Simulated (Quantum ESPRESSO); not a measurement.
## Angle-resolved view of monolayer T-CdBr2, strain +1 %

Aim: the bands that angle-resolved photoemission would see on monolayer T-CdBr2, strain +1 %, and the vacuum level. Spin–orbit coupling is left out of the bands unless a step names it.

Calculated with Quantum ESPRESSO 7.5; DFT, PBEsol, plane waves, ultrasoft GBRV pseudopotentials, scalar-relativistic.

## (1) The structure

The cell holds 3 atoms: 2 Br and 1 Cd. Its edges and angles: a = 3.989 Å, b = 3.989 Å, c = 18.112 Å, α = 90.0°, β = 90.0°, γ = 120.0°. It derives from CdBr2. How the cell was made: sheets cut from a layered crystal; 1 sheet; biaxial strain (%): 1. Regions: L1, 1 atom (1 Br); L2, 1 atom (1 Cd); L3, 1 atom (1 Br). Vacuum lies along c.

## (2) Self-consistent run

The self-consistent run comes first.

File scf.in:

```
&control
  calculation = 'scf'
  prefix = 'pes'
  outdir = './tmp'
  pseudo_dir = './pp'
  tprnfor = .true.
/
&system
  ibrav = 0
  nat = 3
  ntyp = 2
  ecutwfc = 40.0
  ecutrho = 200.0
  occupations = 'smearing'
  nbnd = 21
  smearing = 'fd'
  degauss = 0.00147
/
&electrons
  conv_thr = 1.8e-08
  mixing_beta = 0.3
  electron_maxstep = 120
  mixing_mode = 'local-TF'
/
ATOMIC_SPECIES
Br 79.9040 br_pbesol_v1.4.uspp.F.UPF
Cd 112.4140 cd_pbesol_v1.uspp.F.UPF
CELL_PARAMETERS angstrom
 3.989499780 0.000000000 0.000000000
 -1.994749890 3.455006550 0.000000000
 0.000000000 0.000000000 18.111666760
ATOMIC_POSITIONS crystal
Br 0.333333330 0.666666670 0.585391790
Cd 0.666666670 0.333333330 0.500000000
Br 0.000000000 0.000000000 0.414608210
K_POINTS automatic
6 6 1 0 0 0
```

Launch:

```sh
> OMP_NUM_THREADS=1 mpirun -n 8 pw.x -nk 4 -in scf.in > scf.out
```

Log:

```text
Program PWSCF v.7.5 starts

     This program is part of the open-source Quantum ESPRESSO suite
     for quantum simulation of materials; please cite
         "P. Giannozzi et al., J. Phys.:Condens. Matter 21 395502 (2009);
         "P. Giannozzi et al., J. Phys.:Condens. Matter 29 465901 (2017);
         "P. Giannozzi et al., J. Chem. Phys. 152 154105 (2020);
          URL
     in publications or presentations arising from this work. More details at

     Parallel version (MPI & OpenMP), running on       8 processor cores
     Number of MPI processes:                 8
     Threads/MPI process:                     1

     MPI processes distributed on     1 nodes
     48844 MiB available memory on the printing compute node when the environment starts

     Current dimensions of program PWSCF are:
     Max number of different atomic species (ntypx) = 10
     Max number of k-points (npk) =  40000
     Max angular momentum in pseudopotentials (lmaxx) =  4
     Message from routine setup:
     using ibrav=0 with symmetry is DISCOURAGED, use correct ibrav instead

     K-points division:     npool     =       4
     R & G space division:  proc/nbgrp/npool/nimage =       2
     Subspace diagonalization in iterative solution of the eigenvalue problem:
     a serial algorithm will be used

     Parallelization info
     --------------------
     sticks:   dense  smooth     PW     G-vecs:    dense   smooth      PW
     Min         384     318     93                40136    28806    4623
     Max         385     319     94                40155    28811    4638
     Sum         769     637    187                80291    57617    9261

     Using Slab Decomposition

     bravais-lattice index     =            0
     lattice parameter (alat)  =       7.5391  a.u.
     unit-cell volume          =    1684.6991 (a.u.)^3
     number of atoms/cell      =            3
     number of atomic types    =            2
     number of electrons       =        26.00
     number of Kohn-Sham states=           21
     kinetic-energy cutoff     =      40.0000  Ry
     charge density cutoff     =     200.0000  Ry
     scf convergence threshold =      1.8E-08
     mixing beta               =       0.3000
     number of iterations used =            8  local-TF  mixing
     Exchange-correlation= SLA  PW   PSX  PSC
                           (   1   4  10   8   0   0   0)

     celldm(1)=   7.539062  celldm(2)=   0.000000  celldm(3)=   0.000000
     celldm(4)=   0.000000  celldm(5)=   0.000000  celldm(6)=   0.000000

     crystal axes: (cart. coord. in units of alat)
               a(1) = (   1.000000   0.000000   0.000000 )
               a(2) = (  -0.500000   0.866025   0.000000 )
               a(3) = (   0.000000   0.000000   4.539834 )

     reciprocal axes: (cart. coord. in units 2 pi/alat)
               b(1) = (  1.000000  0.577351 -0.000000 )
               b(2) = (  0.000000  1.154701  0.000000 )
               b(3) = (  0.000000 -0.000000  0.220272 )

     PseudoPot. # 1 for Br read from file:
     ./pp/br_pbesol_v1.4.uspp.F.UPF
     Pseudo is Ultrasoft + core correction, Zval =  7.0
     Generated by new atomic code, or converted to UPF format
     Using radial grid of  879 points,  6 beta functions with:
                l(1) =   0
                l(2) =   0
                l(3) =   1
                l(4) =   1
                l(5) =   2
                l(6) =   2
     Q(r) pseudized with  8 coefficients,  rinner =    1.200   1.200   1.200
                                                       1.200   1.200

     PseudoPot. # 2 for Cd read from file:
     ./pp/cd_pbesol_v1.uspp.F.UPF
     Pseudo is Ultrasoft + core correction, Zval = 12.0
     Generated by new atomic code, or converted to UPF format
     Using radial grid of  889 points,  6 beta functions with:
                l(1) =   0
                l(2) =   0
                l(3) =   1
                l(4) =   1
                l(5) =   2
                l(6) =   2
     Q(r) pseudized with  6 coefficients,  rinner =    1.000   1.000   1.000
                                                       1.000   1.000

     atomic species   valence    mass     pseudopotential
     Br                7.00    79.90400     Br( 1.00)
     Cd               12.00   112.41400     Cd( 1.00)

     12 Sym. Ops., with inversion, found ( 6 have fractional translation)

   Cartesian axes

     site n.     atom                  positions (alat units)
         1        Br     tau(   1) = (  -0.0000000   0.5773500   2.6575816  )
         2        Cd     tau(   2) = (   0.5000000   0.2886750   2.2699170  )
         3        Br     tau(   3) = (   0.0000000   0.0000000   1.8822525  )

     number of k points=     7  Fermi-Dirac smearing, width (Ry)=  0.0015
                       cart. coord. in units 2pi/alat
        k(    1) = (   0.0000000   0.0000000   0.0000000), wk =   0.0555556
        k(    2) = (   0.0000000   0.1924502   0.0000000), wk =   0.3333333
        k(    3) = (   0.0000000   0.3849004   0.0000000), wk =   0.3333333
        k(    4) = (   0.0000000  -0.5773505   0.0000000), wk =   0.1666667
        k(    5) = (   0.1666667   0.2886753   0.0000000), wk =   0.3333333
        k(    6) = (   0.1666667   0.4811254   0.0000000), wk =   0.6666667
        k(    7) = (   0.3333333   0.5773505   0.0000000), wk =   0.1111111

     Dense  grid:    80291 G-vectors     FFT dimensions: (  36,  36, 160)

     Smooth grid:    57617 G-vectors     FFT dimensions: (  36,  36, 144)

     Estimated max dynamical RAM per process >      63.07 MB

     Estimated total dynamical RAM >     445.71 MB

     Initial potential from superposition of free atoms

     starting charge      25.4999, renormalised to      26.0000

     negative rho (up, down):  2.141E-02 0.000E+00
     Starting wfcs are   17 randomized atomic wfcs +    4 random wfcs

     total cpu time spent up to now is        0.6 secs

     per-process dynamical memory:    57.4 Mb

     Self-consistent Calculation

     iteration #  1     ecut=    40.00 Ry     beta= 0.30
     Davidson diagonalization with overlap
     ethr =  1.00E-02,  avg # of iterations =  8.6

     Threshold (ethr) on eigenvalues was too large:
     Diagonalizing with lowered threshold

     Davidson diagonalization with overlap
     ethr =  9.58E-05,  avg # of iterations = 12.4

     negative rho (up, down):  2.093E-02 0.000E+00

     total cpu time spent up to now is        2.2 secs

     total energy              =    -195.69988784 Ry
     estimated scf accuracy    <       0.02841176 Ry

     iteration #  2     ecut=    40.00 Ry     beta= 0.30
     Davidson diagonalization with overlap
     ethr =  1.09E-04,  avg # of iterations =  1.1

     negative rho (up, down):  2.014E-02 0.000E+00

     total cpu time spent up to now is        2.9 secs

     total energy              =    -195.69143993 Ry
     estimated scf accuracy    <       0.01842727 Ry

     iteration #  3     ecut=    40.00 Ry     beta= 0.30
     Davidson diagonalization with overlap
     ethr =  7.09E-05,  avg # of iterations =  2.0

     negative rho (up, down):  2.090E-02 0.000E+00

     total cpu time spent up to now is        3.5 secs

     total energy              =    -195.69430733 Ry
     estimated scf accuracy    <       0.00046697 Ry

     iteration #  4     ecut=    40.00 Ry     beta= 0.30
     Davidson diagonalization with overlap
     ethr =  1.80E-06,  avg # of iterations = 13.7

     negative rho (up, down):  2.102E-02 0.000E+00

     total cpu time spent up to now is        4.7 secs

     total energy              =    -195.69469860 Ry
     estimated scf accuracy    <       0.00013864 Ry

     iteration #  5     ecut=    40.00 Ry     beta= 0.30
     Davidson diagonalization with overlap
     ethr =  5.33E-07,  avg # of iterations =  4.0

     negative rho (up, down):  2.107E-02 0.000E+00

     total cpu time spent up to now is        5.5 secs

     total energy              =    -195.69468345 Ry
     estimated scf accuracy    <       0.00009397 Ry

     iteration #  6     ecut=    40.00 Ry     beta= 0.30
     Davidson diagonalization with overlap
     ethr =  3.61E-07,  avg # of iterations =  3.6

     negative rho (up, down):  2.110E-02 0.000E+00

     total cpu time spent up to now is        6.2 secs

     total energy              =    -195.69469549 Ry
     estimated scf accuracy    <       0.00001255 Ry

     iteration #  7     ecut=    40.00 Ry     beta= 0.30
     Davidson diagonalization with overlap
     ethr =  4.83E-08,  avg # of iterations =  9.0

     negative rho (up, down):  2.113E-02 0.000E+00

     total cpu time spent up to now is        7.1 secs

     total energy              =    -195.69471573 Ry
     estimated scf accuracy    <       0.00000272 Ry

     iteration #  8     ecut=    40.00 Ry     beta= 0.30
     Davidson diagonalization with overlap
     ethr =  1.05E-08,  avg # of iterations =  5.1

     negative rho (up, down):  2.125E-02 0.000E+00

     total cpu time spent up to now is        7.9 secs

     total energy              =    -195.69471706 Ry
     estimated scf accuracy    <       0.00000134 Ry

     iteration #  9     ecut=    40.00 Ry     beta= 0.30
     Davidson diagonalization with overlap
     ethr =  5.14E-09,  avg # of iterations =  2.0

     negative rho (up, down):  2.124E-02 0.000E+00

     total cpu time spent up to now is        8.6 secs

     total energy              =    -195.69471728 Ry
     estimated scf accuracy    <       0.00000015 Ry

     iteration # 10     ecut=    40.00 Ry     beta= 0.30
     Davidson diagonalization with overlap
     ethr =  5.78E-10,  avg # of iterations =  6.6

     negative rho (up, down):  2.126E-02 0.000E+00

     total cpu time spent up to now is        9.5 secs

     total energy              =    -195.69471742 Ry
     estimated scf accuracy    <       0.00000005 Ry

     iteration # 11     ecut=    40.00 Ry     beta= 0.30
     Davidson diagonalization with overlap
     ethr =  1.93E-10,  avg # of iterations =  3.1

     negative rho (up, down):  2.128E-02 0.000E+00

     total cpu time spent up to now is       10.2 secs

     total energy              =    -195.69471741 Ry
     estimated scf accuracy    <       0.00000005 Ry

     iteration # 12     ecut=    40.00 Ry     beta= 0.30
     Davidson diagonalization with overlap
     ethr =  1.92E-10,  avg # of iterations =  1.4

     negative rho (up, down):  2.130E-02 0.000E+00

     total cpu time spent up to now is       10.7 secs

     End of self-consistent calculation

          k = 0.0000 0.0000 0.0000 (  7239 PWs)   bands (ev):

   -17.2771 -16.8076 -10.4242 -10.4242 -10.2702 -10.1021 -10.1021  -6.6305
    -4.3002  -4.0210  -4.0210  -3.5611  -3.5611  -0.2691   1.6573   3.1623
     3.3679   4.2696   4.5034   4.5034   5.3450

          k = 0.0000 0.1925 0.0000 (  7237 PWs)   bands (ev):

   -17.1720 -16.7869 -10.3889 -10.3672 -10.2193 -10.1211 -10.0993  -6.6833
    -4.7764  -4.2835  -4.2302  -4.1300  -3.5864   0.4121   2.4827   3.2867
     3.6406   3.8507   4.8227   4.8901   5.4884

          k = 0.0000 0.3849 0.0000 (  7207 PWs)   bands (ev):

   -16.9408 -16.7521 -10.3527 -10.2854 -10.1393 -10.0825 -10.0501  -6.9377
    -5.8682  -4.8705  -4.7556  -3.9325  -3.6472   0.5384   2.5305   4.2446
     4.3751   4.9457   5.2029   5.2047   5.4985

          k = 0.0000-0.5774 0.0000 (  7198 PWs)   bands (ev):

   -16.7796 -16.7720 -10.3525 -10.2969 -10.1249 -10.0025  -9.9684  -7.1295
    -6.3769  -4.9760  -4.9687  -3.8391  -3.6781   0.2273   2.4973   4.5125
     4.5958   5.1527   5.9961   6.0238   6.2609

          k = 0.1667 0.2887 0.0000 (  7215 PWs)   bands (ev):

   -17.0036 -16.7580 -10.3518 -10.2698 -10.1622 -10.1329 -10.0711  -6.8357
    -5.3745  -5.1678  -4.4066  -3.9939  -3.8411   0.8308   3.2357   3.4424
     4.2015   4.3056   5.0849   5.2359   5.5554

          k = 0.1667 0.4811 0.0000 (  7172 PWs)   bands (ev):

   -16.8117 -16.7410 -10.3159 -10.2367 -10.1237 -10.0624 -10.0181  -7.0519
    -6.0808  -5.3781  -4.9577  -4.0299  -3.7959   0.6843   3.2356   4.2215
     4.9401   5.0179   5.5156   5.9273   6.1937

          k = 0.3333 0.5774 0.0000 (  7176 PWs)   bands (ev):

   -16.7406 -16.7406 -10.2144 -10.2144 -10.0953 -10.0953 -10.0655  -7.0447
    -5.7935  -5.7935  -5.4610  -3.9728  -3.9728   0.8968   3.9448   3.9448
     5.4828   5.7297   6.1460   6.1460   6.3930

     the Fermi energy is    -2.4333 ev

!    total energy              =    -195.69471739 Ry
     estimated scf accuracy    <       0.00000001 Ry
     smearing contrib. (-TS)   =       0.00000000 Ry
     internal energy E=F+TS    =    -195.69471739 Ry

     The total energy is F=E-TS. E is the sum of the following terms:
     one-electron contribution =    -603.23592957 Ry
     hartree contribution      =     311.51686211 Ry
     xc contribution           =     -78.41178261 Ry
     ewald contribution        =     174.43613267 Ry

     convergence has been achieved in  12 iterations

     negative rho (up, down):  2.130E-02 0.000E+00

     Forces acting on atoms (cartesian axes, Ry/au):

     atom    1 type  1   force =     0.00000000   -0.00000000    0.00063261
     atom    2 type  2   force =     0.00000000    0.00000000    0.00000000
     atom    3 type  1   force =     0.00000000    0.00000000   -0.00063261

     Total force =     0.000895     Total SCF correction =     0.000270
     SCF correction compared to forces is large: reduce conv_thr to get better values

     XML data file, charge density, pseudopotentials, collected wavefunctions

     Called by init_run:

     Called by electrons:

     Called by c_bands:

     Called by *egterg:

     Called by h_psi:
                                        0.00s GPU  (     173 calls)

     General routines

     Parallel routines

=------------------------------------------------------------------------------=
   JOB DONE.
=------------------------------------------------------------------------------=
```

Wall time 11 s (8 MPI ranks of Arm Neoverse V1, shared host); 90 s of CPU time.

Numbers from this step:

* free energy: -2662.5623 eV
* Fermi energy: -2.433 eV
* gap on the k-mesh: 3.292 eV

## (3) Planar potential and vacuum level

pp.x writes the bare plus Hartree potential and average.x takes its planar mean, whose flat part in the vacuum is the vacuum level.

File pp.in:

```
&inputpp
  prefix = 'pes'
  outdir = './tmp'
  filplot = 'v.dat'
  plot_num = 11
/
```

File average.in:

```
1
v.dat
1.0
400
3
3.779
```

Launch:

```sh
> OMP_NUM_THREADS=1 pp.x -in pp.in > pp.out
> OMP_NUM_THREADS=1 average.x < average.in > average.out
```

Log:

```text
[banner, memory and clock lines left out]
Program POST-PROC v.7.5 starts

          URL

     ./tmp/pes.save/

     IMPORTANT: XC functional enforced from input :
     Exchange-correlation= PBESOL
                           (   1   4  10   8   0   0   0)
     Any further DFT definition will be discarded
     Please, verify this is what you really want

     G-vector sticks info

     negative rho (up, down):  2.130E-02 0.000E+00

     Calling punch_plot, plot_num =  11
     Writing data to file  v.dat
     Message from routine chdens:
     namelist plot not found or invalid, exiting
```

The job ended after 2.1 s (1 MPI rank).

This step gave:

```
ionisation potential, upper face                                    : 7.209 eV
upper vacuum level less the lowest empty level (Kohn–Sham affinity) : 3.917 eV
ionisation potential, lower face                                    : 7.209 eV
```

From the valence-band maximum. Table of planar mean, electrostatic potential by z:

| z (Å) | planar mean, electrostatic potential (eV) |
| --- | --- |
| 0 | 7.21 |
| 1 | 7.21 |
| 2 | 7.21 |
| 3 | 7.21 |
| 4 | 7.21 |
| 5 | 7.19 |
| 6 | 6.88 |
| 7 | 1.96 |
| 8 | -0.152 |
| 9 | -4.39 |
| 10 | -1.21 |
| 11 | 3.27 |
| 12 | 6.73 |
| 13 | 7.19 |
| 14 | 7.21 |
| 15 | 7.21 |
| 16 | 7.21 |
| 17 | 7.21 |
| 18 | 7.21 |

[end of part 1 of 2]

[Logs are printed without paths, hosts, clocks, repeated set-up lines and the standing remarks that a program may print on its own settings, such as how far it seeks lower states.]

[Hosts, paths, dates, database ids (printed as entryN), source tags and the programs' standing remarks are cut or masked in the printed files.]

[Maps of the electrostatic potential energy from the unnamed code leave out the sawtooth potential of an applied field or a dipole correction, so their vacuum need not be flat; work functions include it.]
